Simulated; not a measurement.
# Magnetic state of CeSi3Rh from several starts

Does CeSi3Rh prefer parallel or opposed moments?

Main program and level: unnamed code; PBE with U = 6 eV on Ce f; plane-wave spin-polarised DFT, collinear, default PAW files, self-consistent single point.

Experimental background.

“Neutron scattering and muon spin relaxation measurements of the non-centrosymmetric antiferromagnet CeCoGe3” (2013, arxiv:1309.7840) quotes from earlier work for CeRhSi3, tetragonal BaNiSn3 type (bulk crystal): moment (ordered moment per Ce in the ab plane, spin-density wave) 0.12 μB [literature value; incommensurate spin-density wave, moment strongly reduced by …].

In doubt: a part-filled 4f shell, where there is one, can sit in one of many states, so energies may not be the lowest and differences between runs may mislead.

## (1) The starting structure

Symmetry: I4mm, No. 107, tetragonal system. Conventional cell: a = 4.221 Å, b = 4.221 Å, c = 9.828 Å, α = 90.00°, β = 90.00°, γ = 90.00°. Ce has 12 Si at 3.10 to 3.36 Å and 5 Rh at 3.36 to 3.37 Å nearest. Nearest to Si lie 1 Rh at 2.37 Å and 4 Si at 2.58 Å and 4 Ce at 3.10 Å. Nearest to Si lie 2 Rh at 2.37 Å and 6 Si at 2.58 to 2.98 Å and 4 Ce at 3.12 to 3.36 Å. Rh has 5 Si at 2.37 Å and 5 Ce at 3.36 to 3.37 Å nearest. Farther neighbours are not listed.

## (2) Order 1, typed as ferro +

The first start has every moment pointing the same way.

Input file input.yaml:

```yaml
crystal:
  lattice:
    - [-2.11067342, 2.11067342, 4.91405545]
    - [2.11067342, -2.11067342, 4.91405545]
    - [2.11067342, 2.11067342, -4.91405545]
  atoms:
    - { symbol: Ce, position: [0.00093253, 0.00093253, 0.0], spin: 1.0 }
    - { symbol: Si, position: [0.41697393, 0.41697393, 0.0] }
    - { symbol: Si, position: [0.26661013, 0.76661013, 0.5] }
    - { symbol: Si, position: [0.76661013, 0.26661013, 0.5] }
    - { symbol: Rh, position: [0.65787328, 0.65787328, 0.0] }
magnetization:
  spin_polarized: true
kpoints:
  mp_grid: { grid: [12, 12, 12] }
hamiltonian:
  xc: pbe
  hubbard: { sites: [{ species: Ce, l: f, u_eff: 6.0 }] }
scf:
  occupations: { method: fermi_dirac, width: 0.1 }
checkpoint:
  write: ground.run
  compress: false
  write_wavefunctions: false
  write_every: 100000
```

Started as:

```
dft run input.yaml --threads 4 --pin off --max-ram 8192MiB --backend cpu --events-out ev --progress --plain --runs-dir out
```

Numbers of over 12 decimals in the logs are rounded to 6 here.

The program printed:

```text
Ce: projections on atomic orbitals take those of the free atom [Kr 4d10] 4f1 5s2 5p6 5d1 6s2, of charge +0.00 (hamiltonian.pseudopotentials.projection_atoms); the dataset's partial waves leave at most 1.4e-5 of an orbital's norm unspanned inside its sphere
Si: projections on atomic orbitals take those of the free atom [Ne] 3s2 3p2, of charge +0.00 (hamiltonian.pseudopotentials.projection_atoms); the dataset's partial waves leave at most 6.1e-8 of an orbital's norm unspanned inside its sphere
Rh: projections on atomic orbitals take those of the free atom [Ar 3d10] 4s2 4p6 4d8 5s1, of charge +0.00 (hamiltonian.pseudopotentials.projection_atoms); the dataset's partial waves leave at most 8.9e-6 of an orbital's norm unspanned inside its sphere
band count auto-derived: 31 (N_el = 41.0; filled up to band 21; 26 by the electrons, moments and atoms)
Engine: dft, aarch64-unknown-linux-gnu
Pseudopotentials: kind: paw
Pseudopotential: Ce, paw, valence charge 12, recommended cutoff 420 eV (normal), Ce.paw
Pseudopotential: Si, paw, valence charge 4, recommended cutoff 420 eV (normal), Si.paw
Pseudopotential: Rh, paw, valence charge 17, recommended cutoff 420 eV (normal), Rh.paw
Functional definition: PBE
  parameter kappa = 0.804
  parameter beta = 0.066725
  exchange = pbe_x(kappa = kappa, mu = beta*pi^2/3)
  correlation = pbe_c(beta = beta)
Crystal: 5 atoms, lattice volume = 87.567 Å³
Basis set: ecut = 420 eV, 1685 PW (Γ)
Bands: 37, of which v1, the nominal top of the filled ones, is band 21 counted from 1 (20 counted from 0)
Symmetry: 8 space group operations
Space group: I4mm (ITA 107), of the structure as read, at distance tolerance 4.4e-5 Å
Magnetic group: BNS 107.227 (UNI 887), of the structure as read, at distance tolerance 4.4e-5 Å
k-points: 163 of 1728 (time reversal used)
Non-local potential: Ce, projectors of the file, l = 0: 3, l = 1: 2, l = 2: 2, l = 3: 3
Non-local potential: Si, projectors of the file, l = 0: 2, l = 1: 2, l = 2: 2
Non-local potential: Rh, projectors of the file, l = 0: 3, l = 1: 2, l = 2: 2, l = 3: 1
PAW form: soft (Blöchl's): semilocal exchange-correlation on the pseudo side does not see the compensation charge
PAW one-centre angular grid: Ce, 590 points (default); XC on 64 Gauss nodes
PAW one-centre angular grid: Si, 110 points (default); XC on 64 Gauss nodes
PAW one-centre angular grid: Rh, 590 points (default); XC on 64 Gauss nodes
Initial density: superposition of atomic densities (chi_scale 0.1, normalization cell, long waves kept (reshape's long-wave potential 0.00 eV rms))
Initial wavefunctions: pseudopotential atomic-orbital guess
Functional: x = pbe(κ = 0.804, μ = 0.219515), c = pbe(β = 0.066725)
SCF iter   1: F=—  HF=-14893.975546 eV  |F-HF|=—  |Δ(HF+E_count)|=         —  Δρ=1.00e-1 (↑7.95e-2 ↓1.00e-1)  dr2=3.67e1  dr2_m=5.25e-1  M=1.010 μB ∫|m|=1.051 μB  β_m=0.30  ethr=3.10e-3  ⟨swp⟩=5.2  Hψ=50823  notcnv=0  defer=240
preconditioner: auto → Kerker (q_TF=auto, 2.404 Å⁻¹)  [metal: Δε(μ)=0.007 eV  Ē_g=10.168 eV  σ=0.100 eV  W_gap=0.02  n_scr=14 (ndim 8)  ℏωp=22.1 eV  f_vac=0.001  D(μ)=2.34/eV (n_scr^D=14)]
spin=Collinear: Kerker preconditioning applied to the charge; magnetization (m = ρ↑ − ρ↓) channel mixes plain (no charge-response kernel on spin).
SCF iter   2: F=—  HF=-14889.435772 eV  |F-HF|=—  |Δ(HF+E_count)|=    4.54e0  Δρ=4.80e-2 (↑2.01e-2 ↓4.80e-2)  dr2=1.55e0  dr2_m=2.74e-1  M=0.981 μB ∫|m|=1.032 μB  β_m=0.32  ethr=3.10e-3  ⟨swp⟩=2.5  Hψ=27179  notcnv=0  defer=1
SCF iter   3: F=—  HF=-14889.218516 eV  |F-HF|=—  |Δ(HF+E_count)|=   2.17e-1  Δρ=3.18e-2 (↑1.34e-2 ↓3.18e-2)  dr2=6.42e-1  dr2_m=1.25e-1  M=0.988 μB ∫|m|=1.037 μB  β_m=0.66  ethr=3.10e-3  ⟨swp⟩=2.1  Hψ=17805  notcnv=0  defer=1
SCF iter   4: F=—  HF=-14889.120521 eV  |F-HF|=—  |Δ(HF+E_count)|=   9.80e-2  Δρ=2.44e-3 (↑2.44e-3 ↓2.40e-3)  dr2=2.24e-2  dr2_m=3.75e-4  M=0.988 μB ∫|m|=1.041 μB  β_m=0.82  ethr=1.57e-3  ⟨swp⟩=3.1  Hψ=25995  notcnv=0
SCF iter   5: F=—  HF=-14889.121991 eV  |F-HF|=—  |Δ(HF+E_count)|=   1.47e-3  Δρ=6.95e-4 (↑6.95e-4 ↓5.35e-4)  dr2=2.92e-3  dr2_m=2.44e-5  M=0.999 μB ∫|m|=1.048 μB  β_m=0.86  ethr=5.46e-5  ⟨swp⟩=2.5  Hψ=22300  notcnv=0
SCF iter   6: F=—  HF=-14889.122642 eV  |F-HF|=—  |Δ(HF+E_count)|=   6.51e-4  Δρ=2.50e-4 (↑2.50e-4 ↓1.91e-4)  dr2=2.94e-4  dr2_m=4.07e-6  M=1.005 μB ∫|m|=1.052 μB  β_m=0.93  ethr=7.12e-6  ⟨swp⟩=2.5  Hψ=19010  notcnv=0
SCF iter   7: F=—  HF=-14889.122595 eV  |F-HF|=—  |Δ(HF+E_count)|=   4.73e-5  Δρ=6.14e-5 (↑6.14e-5 ↓5.32e-5)  dr2=1.41e-5  dr2_m=1.69e-7  M=1.006 μB ∫|m|=1.053 μB  β_m=0.97  ethr=7.18e-7  ⟨swp⟩=2.5  Hψ=18984  notcnv=0
Initial density: handed on by an earlier stage of this run
SCF iter   1: F=—  HF=-14889.138312 eV  |F-HF|=—  |Δ(HF+E_count)|=         —  Δρ=1.40e-2 (↑1.40e-2 ↓6.00e-4)  dr2=3.45e-2  dr2_m=4.25e-2  M=0.995 μB ∫|m|=1.074 μB  ethr=2.44e-6  ⟨swp⟩=8.3  Hψ=70580  notcnv=0  defer=501
iteration 1: the SCF starts in the orbital order of the open f shells that the search before it chose, by its bands or by converging an SCF in each of two, with that order's moments; no other order was found more than 0.2 meV higher (one found slightly lower counts as degenerate)
preconditioner: auto → Kerker (q_TF=auto, 2.404 Å⁻¹)  [metal: Δε(μ)=0.002 eV  Ē_g=10.104 eV  σ=0.100 eV  W_gap=0.00  n_scr=14 (ndim 8)  ℏωp=22.1 eV  f_vac=0.002  D(μ)=1.63/eV (n_scr^D=10)]
spin=Collinear: Kerker preconditioning applied to the charge; magnetization (m = ρ↑ − ρ↓) channel mixes plain (no charge-response kernel on spin).
SCF iter   2: F=—  HF=-14889.144072 eV  |F-HF|=—  |Δ(HF+E_count)|=         —  Δρ=1.01e-3 (↑7.19e-4 ↓1.01e-3)  dr2=3.43e-3  dr2_m=1.55e-4  M=0.996 μB ∫|m|=1.089 μB  β_m=0.30  ethr=2.44e-6  ⟨swp⟩=3.2  Hψ=33325  notcnv=0
Mixer restart at iter 2: flushing history
SCF iter   3: F=—  HF=-14889.143721 eV  |F-HF|=—  |Δ(HF+E_count)|=   3.51e-4  Δρ=6.29e-4 (↑3.75e-4 ↓6.29e-4)  dr2=1.02e-3  dr2_m=8.49e-5  M=0.996 μB ∫|m|=1.090 μB  β_m=0.42  ethr=2.44e-6  ⟨swp⟩=2.6  Hψ=17160  notcnv=0
SCF iter   4: F=—  HF=-14889.143617 eV  |F-HF|=—  |Δ(HF+E_count)|=   1.04e-4  Δρ=3.06e-4 (↑1.49e-4 ↓3.06e-4)  dr2=2.21e-4  dr2_m=2.05e-5  M=0.996 μB ∫|m|=1.091 μB  β_m=0.53  ethr=2.44e-6  ⟨swp⟩=1.6  Hψ=13002  notcnv=0  defer=1
SCF iter   5: F=—  HF=-14889.143596 eV  |F-HF|=—  |Δ(HF+E_count)|=   2.09e-5  Δρ=5.49e-5 (↑4.52e-5 ↓5.49e-5)  dr2=9.07e-6  dr2_m=6.67e-7  M=0.995 μB ∫|m|=1.092 μB  β_m=0.73  ethr=5.39e-7  ⟨swp⟩=2.1  Hψ=17119  notcnv=0  defer=1
SCF iter   6: F=—  HF=-14889.143596 eV  |F-HF|=—  |Δ(HF+E_count)|=   3.41e-7  Δρ=1.42e-5 (↑1.28e-5 ↓1.42e-5)  dr2=6.82e-7  dr2_m=1.11e-8  M=0.995 μB ∫|m|=1.092 μB  β_m=0.87  ethr=2.21e-8  ⟨swp⟩=2.0  Hψ=17627  notcnv=0  defer=1
SCF iter   7: F=-14889.143596 eV  HF=-14889.143596 eV  |F-HF|=9.44e-9  |Δ(HF+E_count)|=   2.97e-8  Δρ=3.10e-6 (↑3.10e-6 ↓2.61e-6)  dr2=3.55e-8  dr2_m=4.75e-10  M=0.995 μB ∫|m|=1.092 μB  ethr=2.44e-10  ⟨swp⟩=1.8  Hψ=32866  notcnv=0
SCF 1 converged in 7 iterations: F = -14889.143596 eV  dr2 = 3.55e-8
  greatest PAW one-centre occupation: 1.000 electrons in one spin orbital (limit 2), on the Rh atom at site 4 (counted from 0), in its partial waves of l = 0
SCF converged after 14 iterations (7 of them in the search for the orbital order of the open f shells)
Magnetization: 0.9955 μB (20.9977 up, 20.0023 down)
Absolute magnetization: 1.0754 μB (∫|ρ↑−ρ↓|, with the PAW one-centre terms)
Spin contamination: 0.0871 ħ² per cell (⟨S²⟩ above its minimum at these occupations)
Per-site moments (μB) at R_I (Å): [(0.979708, 1.277470), (-0.00292302, 0.976629), (-0.0036925, 0.975893), (-0.0036925, 0.975893), (-0.011310, 0.975893)]
Free energy (F): -14889.143596 eV
Harris-Foulkes:  -14889.143596 eV  (|F-HF|=9.44e-9)
Internal energy: -14889.089707 eV  (E = F + TS)
E sigma→0 (E₀):  -14889.116652 eV
Entropy (-TS):   -0.053889 eV (-10.778 meV/atom)
Fermi energy:    13.645183 eV
--- Per-component energies (eV) ---
  E_band       = -161.293619
  E_kinetic    = 1071.953042
  E_local      = -3107.837252  (includes V_loc(G=0)·N_el)
  E_nonlocal   = 390.246123
  E_hartree    = 1201.253870
  E_xc         = -615.225230
  E_vxc        = -672.705095  (∫ρ·V_xc dr)
  E_hubbard    = 0.311209  (on-site DFT+U / exact-exchange correction)
  E_vhub       = -2.611743  (the Hubbard potential's part of the band-sum identity)
  E_paw        = -10603.962858  (= ΣΔE_a)
  E_vpaw       = -242.852381  (= ΣTr[D̂ρ^β])
  E_aug_tail   = 0.000926  (compensation charges beyond the density's cutoff)
  E_ewald      = -3225.829536
  E_smearing   = -0.053889  (= −TS)
  E_closure    = 0.000000  (closes the sum)
  Σ components = -14889.143596   (vs F -14889.143596, Δ=0.00e0)
Occupation matrices written to <dir>
```

Wall time 1.7 min (4 threads of Arm Neoverse V1, shared host); peak memory 1.3 GiB; 6.3 min of CPU time.

Reading the cycles: dr2 is the Hartree energy of the density residual (eV), the measure of convergence; HF is the Harris–Foulkes estimate of the energy, which meets the free energy F at convergence.

Site moment by atom:

```csv
atom,site moment (μB)
Ce1,0.980
Si2,-0.003
Si3,-0.004
Si4,-0.004
Rh5,-0.011
```

The run ends ferromagnetic, with moments up to 0.980 μB.

## (3) Start 2: antiferro q=(0,0,1/2) +−

Wavevectors q are in fractions of the reciprocal vectors of the first cell as typed.

Now an order with opposed moments, at the same cutoff and smearing.

The shells start from the occupation matrices of the lowest run so far, in the hope that the orders share one orbital state.

This order needs a doubled cell of 10 atoms.

Input file input.yaml:

```yaml
crystal:
  lattice:
    - [-2.11067342, 2.11067342, 4.91405545]
    - [2.11067342, -2.11067342, 4.91405545]
    - [4.22134684, 4.22134684, -9.8281109]
  atoms:
    - { symbol: Ce, position: [0.00093253, 0.00093253, 0.0], spin: 1.0 }
    - { symbol: Ce, position: [0.00093253, 0.00093253, 0.5], spin: -1.0 }
    - { symbol: Si, position: [0.41697393, 0.41697393, 0.0] }
    - { symbol: Si, position: [0.41697393, 0.41697393, 0.5] }
    - { symbol: Si, position: [0.26661013, 0.76661013, 0.25] }
    - { symbol: Si, position: [0.26661013, 0.76661013, 0.75] }
    - { symbol: Si, position: [0.76661013, 0.26661013, 0.25] }
    - { symbol: Si, position: [0.76661013, 0.26661013, 0.75] }
    - { symbol: Rh, position: [0.65787328, 0.65787328, 0.0] }
    - { symbol: Rh, position: [0.65787328, 0.65787328, 0.5] }
magnetization:
  spin_polarized: true
kpoints:
  mp_grid: { grid: [12, 12, 6] }
hamiltonian:
  xc: pbe
  hubbard:
    occupation_matrices:
      a0_more:
        matrix:
          - [0.01, 0.0, 0.0, 0.0, 0.0, 0.0, 0.0]
          - [0.0, 0.0049, 0.0, 0.0, 0.0, 0.0015, 0.0]
          - [0.0, 0.0, 0.0049, 0.0, 0.0, 0.0, -0.0015]
          - [0.0, 0.0, 0.0, 0.0091, 0.0, 0.0, 0.0]
          - [0.0, 0.0, 0.0, 0.0, 0.9867, 0.0, 0.0]
          - [0.0, 0.0015, 0.0, 0.0, 0.0, 0.0077, 0.0]
          - [0.0, 0.0, -0.0015, 0.0, 0.0, 0.0, 0.0077]
      a0_less:
        matrix:
          - [0.0087, 0.0, 0.0, 0.0, 0.0, 0.0, 0.0]
          - [0.0, 0.0047, 0.0, 0.0, 0.0, 0.0014, 0.0]
          - [0.0, 0.0, 0.0047, 0.0, 0.0, 0.0, -0.0014]
          - [0.0, 0.0, 0.0, 0.0086, 0.0, 0.0, 0.0]
          - [0.0, 0.0, 0.0, 0.0, 0.0061, 0.0, 0.0]
          - [0.0, 0.0014, 0.0, 0.0, 0.0, 0.0071, 0.0]
          - [0.0, 0.0, -0.0014, 0.0, 0.0, 0.0, 0.0071]
    sites:
      - { site: 0, l: f, u_eff: 6.0, starting_ns: [{ spin: up, occupation_matrix: a0_more }, { spin: down, occupation_matrix: a0_less }] }
      - { site: 1, l: f, u_eff: 6.0, starting_ns: [{ spin: up, occupation_matrix: a0_less }, { spin: down, occupation_matrix: a0_more }] }
scf:
  occupations: { method: fermi_dirac, width: 0.1 }
  lower_state_search: "off"
checkpoint:
  write: ground.run
  compress: false
  write_wavefunctions: false
  write_every: 100000
```

The program printed:

```text
[...]
band count auto-derived: 60, from the close of a first SCF at 52 (N_el = 82.0; filled up to band 41; 52 by the electrons, moments and atoms)
[...]
Crystal: 10 atoms, lattice volume = 175.135 Å³
Basis set: ecut = 420 eV, 3415 PW (Γ)
Bands: 52, of which v1, the nominal top of the filled ones, is band 41 counted from 1 (40 counted from 0)
Symmetry: 4 space group operations
[...]
k-points: 154 of 864 (time reversal used)
[...]
Starting moments: Σ|m| = 2 μB on 2 of 10 sites
Starting magnetic order: antiferromagnet; a translation exchanges its spin sublattices: spin-degenerate at every k-point
[...]
SCF iter   1: F=—  HF=-29788.759793 eV  |F-HF|=—  |Δ(HF+E_count)|=         —  Δρ=9.49e-2 (↑9.49e-2 ↓9.49e-2)  dr2=8.25e1  dr2_m=9.37e-1  M=0.000 μB ∫|m|=1.974 μB  β_m=1.00  ethr=3.10e-3  ⟨swp⟩=9.6  Hψ=39661  notcnv=0  defer=2
[...]
SCF iter   6: F=—  HF=-29778.264644 eV  |F-HF|=—  |Δ(HF+E_count)|=   1.46e-2  Δρ=7.95e-4 (↑7.95e-4 ↓7.95e-4)  dr2=4.31e-3  dr2_m=6.34e-5  M=0.000 μB ∫|m|=2.173 μB  β_m=0.30  ethr=5.31e-5  ⟨swp⟩=8.5  Hψ=20338  notcnv=0  defer=193
[...]
spin-set hold released at iteration 6 (site moments contracting): the magnetisation degrees of freedom join the quasi-Newton model from the next iteration; the mixer history was flushed
SCF iter   7: F=—  HF=-29778.275563 eV  |F-HF|=—  |Δ(HF+E_count)|=   1.09e-2  Δρ=4.74e-4 (↑4.74e-4 ↓4.74e-4)  dr2=1.44e-3  dr2_m=1.06e-5  M=0.000 μB ∫|m|=2.173 μB  β_m=0.63  ethr=5.25e-6  ⟨swp⟩=3.4  Hψ=15415  notcnv=0  defer=81
[...]
SCF iter  12: F=-29778.287549 eV  HF=-29778.287549 eV  |F-HF|=7.19e-9  |Δ(HF+E_count)|=   5.75e-8  Δρ=1.65e-6 (↑1.65e-6 ↓1.65e-6)  dr2=2.29e-8  dr2_m=7.33e-10  M=0.000 μB ∫|m|=2.171 μB  ethr=1.22e-10  ⟨swp⟩=19.1  Hψ=54010  notcnv=0
SCF 1, on 52 bands, converged in 12 iterations: F = -29778.287549 eV; the run's SCF on all bands comes behind
[...]
The result of the SCF on 52 bands, without forces or a stress, told ahead of the SCF on all bands, whose result is the run's:
SCF converged after 12 iterations
Magnetization: 0.0000 μB (41.0000 up, 41.0000 down)
Absolute magnetization: 2.1371 μB (∫|ρ↑−ρ↓|, with the PAW one-centre terms)
[...]
Per-site moments (μB) at R_I (Å): [(0.981416, 1.277470), (-0.981416, 1.277470), (0.000471533, 0.976629), (-0.000471533, 0.976629), (1.0841034484793962e-17, 0.975893), (-1.1180622835327221e-17, 0.975893), (1.5617862211776293e-17, 0.975893), (-2.985641564137144e-17, 0.975893), (-0.00147752, 0.975893), (0.00147752, 0.975893)]
Free energy (F): -29778.287549 eV
[...]
Internal energy: -29778.179881 eV  (E = F + TS)
E sigma→0 (E₀):  -29778.233715 eV
Entropy (-TS):   -0.107669 eV (-10.767 meV/atom)
Fermi energy:    13.644890 eV
[...]
--- Specified on-site occupations, and those of the state reported ---
  electrons in the specified blocks: 2.1560 specified, 2.1562 found
  site 1 (l=f) ↓: largest change of an orbital's occupation 0.0005; electrons 1.0310 specified, 1.0312 found; spectral distance 0.0001
  site 0 (l=f) ↑: largest change of an orbital's occupation 0.0005; electrons 1.0310 specified, 1.0312 found; spectral distance 0.0001
[...]
--- Band table (eV; the first three rows and the last of 308) ---
  k-point 0 ↑: bands = [... 37 lower, 11.7566, 11.8099, 11.8103, 14.0004, 14.0005, 14.7028, 15.0948, 15.9274, ... 7 higher]
  k-point 1 ↑: bands = [... 37 lower, 11.7687, 11.8952, 12.0445, 13.1233, 13.7204, 14.8580, 15.4737, 16.1145, ... 7 higher]
  k-point 2 ↑: bands = [... 37 lower, 11.8187, 12.0522, 12.1399, 12.5825, 13.5088, 15.0893, 15.6501, 15.6674, ... 7 higher]
  k-point 153 ↓: bands = [... 37 lower, 12.7892, 12.8804, 13.2144, 13.2156, 14.2113, 14.2180, 14.4265, 14.5630, ... 7 higher]
Bands: 60, of which v1, the nominal top of the filled ones, is band 41 counted from 1 (40 counted from 0)
[...]
Starting moments: Σ|m| = 2 μB on 2 of 10 sites; this step starts from the density that it was given
iter 1 solved again at ethr=5.98e-7 eV; its pass at ethr=3.10e-3 eV (dr2=4.90e-4 eV) is discarded
SCF iter   1: F=—  HF=-29778.287550 eV  |F-HF|=—  |Δ(HF+E_count)|=         —  Δρ=1.68e-6 (↑1.68e-6 ↓1.68e-6)  dr2=2.29e-8  dr2_m=8.14e-10  M=0.000 μB ∫|m|=2.171 μB  β_m=0.30  ethr=5.98e-7  ⟨swp⟩=3.4  Hψ=64807  notcnv=0
eigensolver tolerance schedule: the retry pair's looser diagonalisation over-reported the residual by 21405.32 of it (diagonalisation noise at an unbounded share of the residual, at the tolerance the schedule requests for it); recorded, not acted on — ethr = c·dr2/N_el stays at c = 1.0e-1
[...]
SCF iter   2: F=-29778.287549 eV  HF=-29778.287549 eV  |F-HF|=7.28e-10  |Δ(HF+E_count)|=   7.37e-7  Δρ=1.19e-6 (↑1.19e-6 ↓1.19e-6)  dr2=1.10e-8  dr2_m=6.05e-10  M=0.000 μB ∫|m|=2.171 μB  ethr=2.79e-11  ⟨swp⟩=11.8  Hψ=46530  notcnv=0
SCF 2 converged in 2 iterations: F = -29778.287549 eV  dr2 = 1.10e-8
SCF converged after 14 iterations (12 of them on 52 bands)
Magnetization: 0.0000 μB (41.0000 up, 41.0000 down)
Absolute magnetization: 2.1371 μB (∫|ρ↑−ρ↓|, with the PAW one-centre terms)
[...]
Per-site moments (μB) at R_I (Å): [(0.981416, 1.277470), (-0.981416, 1.277470), (0.000471591, 0.976629), (-0.000471591, 0.976629), (-2.3288284043742754e-17, 0.975893), (-8.995862234513895e-18, 0.975893), (-4.6263631599686285e-18, 0.975893), (-1.2291455984236294e-17, 0.975893), (-0.00147751, 0.975893), (0.00147751, 0.975893)]
Free energy (F): -29778.287549 eV
[...]
Internal energy: -29778.179881 eV  (E = F + TS)
E sigma→0 (E₀):  -29778.233715 eV
Entropy (-TS):   -0.107669 eV (-10.767 meV/atom)
Fermi energy:    13.644886 eV
[...]
--- Specified on-site occupations, and those of the state reported ---
  electrons in the specified blocks: 2.1560 specified, 2.1562 found
[...]
--- Band table (eV; the first three rows and the last of 308) ---
  k-point 0 ↑: bands = [... 37 lower, 11.7566, 11.8098, 11.8103, 14.0004, 14.0005, 14.7028, 15.0948, 15.9274, ... 15 higher]
  k-point 1 ↑: bands = [... 37 lower, 11.7687, 11.8952, 12.0445, 13.1233, 13.7204, 14.8580, 15.4737, 16.1145, ... 15 higher]
  k-point 2 ↑: bands = [... 37 lower, 11.8187, 12.0522, 12.1399, 12.5825, 13.5088, 15.0893, 15.6501, 15.6674, ... 15 higher]
  k-point 153 ↓: bands = [... 37 lower, 12.7892, 12.8804, 13.2144, 13.2156, 14.2113, 14.2180, 14.4265, 14.5630, ... 15 higher]
Occupation matrices written to <dir>
```

The job ended after 2.3 min (4 threads; peak memory 2.5 GiB).

Site moment by atom:

```csv
atom,site moment (μB)
Ce1,0.981
Ce2,-0.981
Si3,0.000
Si4,0.000
Si5,0.000
Si6,0.000
Si7,0.000
Si8,0.000
Rh9,-0.001
Rh10,0.001
```

The run ends antiferromagnetic, with moments up to 0.981 μB.

(Continued in part 2 of 2.)

[Logs and program files are shortened in this print: banners, set-up blocks, solver, clock and traceback lines can be left out without a mark of their own.]

[Logs are printed without paths, hosts, clocks, repeated set-up lines and the standing remarks that a program may print on its own settings, such as how far it seeks lower states.]

[Hosts, paths, dates, database ids (printed as entryN), source tags and the programs' standing remarks are cut or masked in the printed files.]

[Where a cell is said to come from a database of computed structures, the database is the Materials Project.]
